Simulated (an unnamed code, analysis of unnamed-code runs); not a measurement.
## N on an O site in ZnO: charge-transition level, LDA: cost of one run

unnamed code; plane-wave PAW DFT, LDA; single point of a defect supercell. The cell holds 72 atoms.

point1/input.yaml

```yaml
crystal:
  lattice:
    - [9.56031248, 0.0, 0.0]
    - [-4.78015624, 8.27947348, 0.0]
    - [0.0, 0.0, 10.3072024]
  atoms:
    - { symbol: Zn, position: [0.112673007, 0.225502975, 0.251519403] }
    - { symbol: Zn, position: [0.22275005, 0.110987061, 0.001582336] }
    - { symbol: O, position: [0.222340001, 0.11159942, 0.190511783] }
    - { symbol: O, position: [0.109072714, 0.220910344, 0.440051339] }
    - { symbol: Zn, position: [0.111117788, 0.222301005, 0.749855129] }
    - { symbol: Zn, position: [0.223670047, 0.113190445, 0.498955482] }
    - { symbol: O, position: [0.222005798, 0.110963972, 0.689199424] }
    - { symbol: O, position: [0.111123247, 0.220888866, 0.939316332] }
    - { symbol: Zn, position: [0.112468739, 0.554705079, 0.251482167] }
    - { symbol: Zn, position: [0.223778001, 0.444857216, -0.00271498] }
    - { symbol: O, position: [0.221430452, 0.444532159, 0.184692182] }
    - { symbol: O, position: [0.108890851, 0.554752138, 0.4400289] }
    - { symbol: Zn, position: [0.111066559, 0.55645889, 0.749936571] }
    - { symbol: Zn, position: [0.230230523, 0.448367401, 0.498516082] }
    - { symbol: O, position: [0.218941046, 0.443257548, 0.69153905] }
    - { symbol: O, position: [0.11098923, 0.556308589, 0.939412918] }
    - { symbol: Zn, position: [0.11094969, 0.889301666, 0.251935518] }
    - { symbol: Zn, position: [0.222618178, 0.77761514, 0.00158837] }
    - { symbol: O, position: [0.222240423, 0.778152617, 0.190538269] }
    - { symbol: O, position: [0.111289795, 0.888977272, 0.440793807] }
    - { symbol: Zn, position: [0.110941234, 0.889354281, 0.750114814] }
    - { symbol: Zn, position: [0.223468145, 0.77684655, 0.498979455] }
    - { symbol: O, position: [0.221899309, 0.778459418, 0.689220338] }
    - { symbol: O, position: [0.111422225, 0.888811406, 0.939828482] }
    - { symbol: Zn, position: [0.445728814, 0.225363775, 0.251451812] }
    - { symbol: Zn, position: [0.555654109, 0.110778066, 0.001531657] }
    - { symbol: O, position: [0.555416715, 0.111416198, 0.190228961] }
    - { symbol: O, position: [0.445838412, 0.220377838, 0.440003148] }
    - { symbol: Zn, position: [0.444060174, 0.222338473, 0.749830906] }
    - { symbol: Zn, position: [0.5567084, 0.111359052, 0.501157197] }
    - { symbol: O, position: [0.55615239, 0.111719847, 0.690699003] }
    - { symbol: O, position: [0.444066805, 0.220859369, 0.939336071] }
    - { symbol: Zn, position: [0.444562027, 0.556366856, 0.256051767] }
    - { symbol: Zn, position: [0.555456824, 0.444855836, -0.002761731] }
    - { symbol: O, position: [0.556049166, 0.444295034, 0.184673709] }
    - { symbol: "N", position: [0.444960302, 0.555369925, 0.439121936] }
    - { symbol: Zn, position: [0.444412632, 0.555889265, 0.743489979] }
    - { symbol: Zn, position: [0.552372513, 0.447886849, 0.497983182] }
    - { symbol: O, position: [0.55716032, 0.443182269, 0.691362014] }
    - { symbol: O, position: [0.444810501, 0.555460762, 0.934682555] }
    - { symbol: Zn, position: [0.445660721, 0.88799753, 0.251370981] }
    - { symbol: Zn, position: [0.555417736, 0.776545478, -0.002899713] }
    - { symbol: O, position: [0.556085226, 0.77925406, 0.184503863] }
    - { symbol: O, position: [0.445595745, 0.891619549, 0.439971744] }
    - { symbol: Zn, position: [0.443893751, 0.889283844, 0.749880598] }
    - { symbol: Zn, position: [0.551727861, 0.770229345, 0.498293059] }
    - { symbol: O, position: [0.55694963, 0.781262756, 0.691405446] }
    - { symbol: O, position: [0.443918263, 0.889320867, 0.939353735] }
    - { symbol: Zn, position: [0.777881526, 0.222668766, 0.250989285] }
    - { symbol: Zn, position: [0.88963358, 0.110798765, 0.001490945] }
    - { symbol: O, position: [0.88922282, 0.111450767, 0.190153892] }
    - { symbol: O, position: [0.778266085, 0.222215451, 0.440017654] }
    - { symbol: Zn, position: [0.777764513, 0.222623942, 0.7514949] }
    - { symbol: Zn, position: [0.889162066, 0.111211598, 0.501080295] }
    - { symbol: O, position: [0.888621568, 0.111738558, 0.690666573] }
    - { symbol: O, position: [0.778211205, 0.222200331, 0.94083113] }
    - { symbol: Zn, position: [0.775018907, 0.554662059, 0.251449168] }
    - { symbol: Zn, position: [0.889486354, 0.44476456, 0.001530309] }
    - { symbol: O, position: [0.889105471, 0.44514314, 0.190223876] }
    - { symbol: O, position: [0.779992118, 0.554532635, 0.440017507] }
    - { symbol: Zn, position: [0.778019951, 0.5563691, 0.749788625] }
    - { symbol: Zn, position: [0.889169511, 0.443811535, 0.501181878] }
    - { symbol: O, position: [0.888601793, 0.444241598, 0.690728819] }
    - { symbol: O, position: [0.779443977, 0.556344774, 0.939288679] }
    - { symbol: Zn, position: [0.775062158, 0.888045539, 0.251462703] }
    - { symbol: Zn, position: [0.889225564, 0.777662074, 0.001557362] }
    - { symbol: O, position: [0.888711512, 0.778085336, 0.190492454] }
    - { symbol: O, position: [0.779333066, 0.891302364, 0.439999371] }
    - { symbol: Zn, position: [0.777936999, 0.889198649, 0.749740645] }
    - { symbol: Zn, position: [0.886987393, 0.776689959, 0.498892905] }
    - { symbol: O, position: [0.889348926, 0.778377387, 0.689153198] }
    - { symbol: O, position: [0.779421171, 0.889335467, 0.939226078] }
  host:
    repeats: [3, 3, 2]
    atoms:
      - { symbol: Zn, position: [0.333333333, 0.666666667, 0.500343515] }
      - { symbol: Zn, position: [0.666666667, 0.333333333, 0.000343515] }
      - { symbol: O, position: [0.666666667, 0.333333333, 0.378666485] }
      - { symbol: O, position: [0.333333333, 0.666666667, 0.878666485] }
total_charge: -1
basis:
  ecutwfc: 420
  xc_grid: 2
hamiltonian:
  xc: lda
kpoints:
  mp_grid: { grid: [2, 2, 2], shift: [0.5, 0.5, 0.5] }
scf:
  occupations: { method: fermi_dirac, width: 0.01 }
  max_iter: 120
output:
  forces: true
  charged_corrections:
    epsilon: [5.07, 5.07, 5.12]
    static_epsilon: [9.45, 9.45, 10.2]
    defect_position: [0.444444, 0.555556, 0.439333]
  eigenvalues: true
checkpoint:
  write: "../point1.run"
  compress: false
  write_wavefunctions: true
  write_every: 100000
```

On the command line:

```console
dft run input.yaml --threads 4 --pin off --max-ram 14131MiB --backend cpu --events-out ev --progress --plain --runs-dir out
```

For reference, a run of the same kind (72 atoms, 4 k-points, 396 bands, 15,935 plane waves and two spins; 16 SCF cycles) took 2.6 min and 6.2 GiB on the same hardware.

**Question.** How long does this run take on 4 threads of Intel Xeon Platinum 8488C (Sapphire Rapids), shared host, and how much memory does it need?

A cutoff of 420 eV is a sphere of radius 10.5 Å⁻¹, so a cell of 816 Å³ holds about V·G³/6π² = 15,945 plane waves. At two electrons a band, the 648 electrons need 324 bands, and 72 more are carried. Symmetry cuts the 2×2×2 mesh from 8 to 4 points. The run has 4 k-points, 396 bands and 15,935 plane waves. Taking the work of a cycle as k-points × spins × bands × plane waves, that is 0.5 times the reference, or 78 s at the reference's 16 cycles. The run needed 11 SCF cycles, which makes it about 54 s. One copy of the wavefunctions takes 0.38 GiB at 16 bytes a coefficient, against 0.75 GiB in the reference; grids, projectors and work arrays come on top. Measured: about 61 s, with a peak of 5.6 GiB. The estimate holds within 25 %.

[Logs are printed without paths, hosts, clocks, repeated set-up lines and the standing remarks that a program may print on its own settings, such as how far it seeks lower states.]

[Hosts, paths, dates, database ids (printed as entryN), source tags and the programs' standing remarks are cut or masked in the printed files.]

[For some hosts the program warned that the k-mesh of the response run may be too coarse for force constants and the static dielectric constant; such warnings are not shown here.]
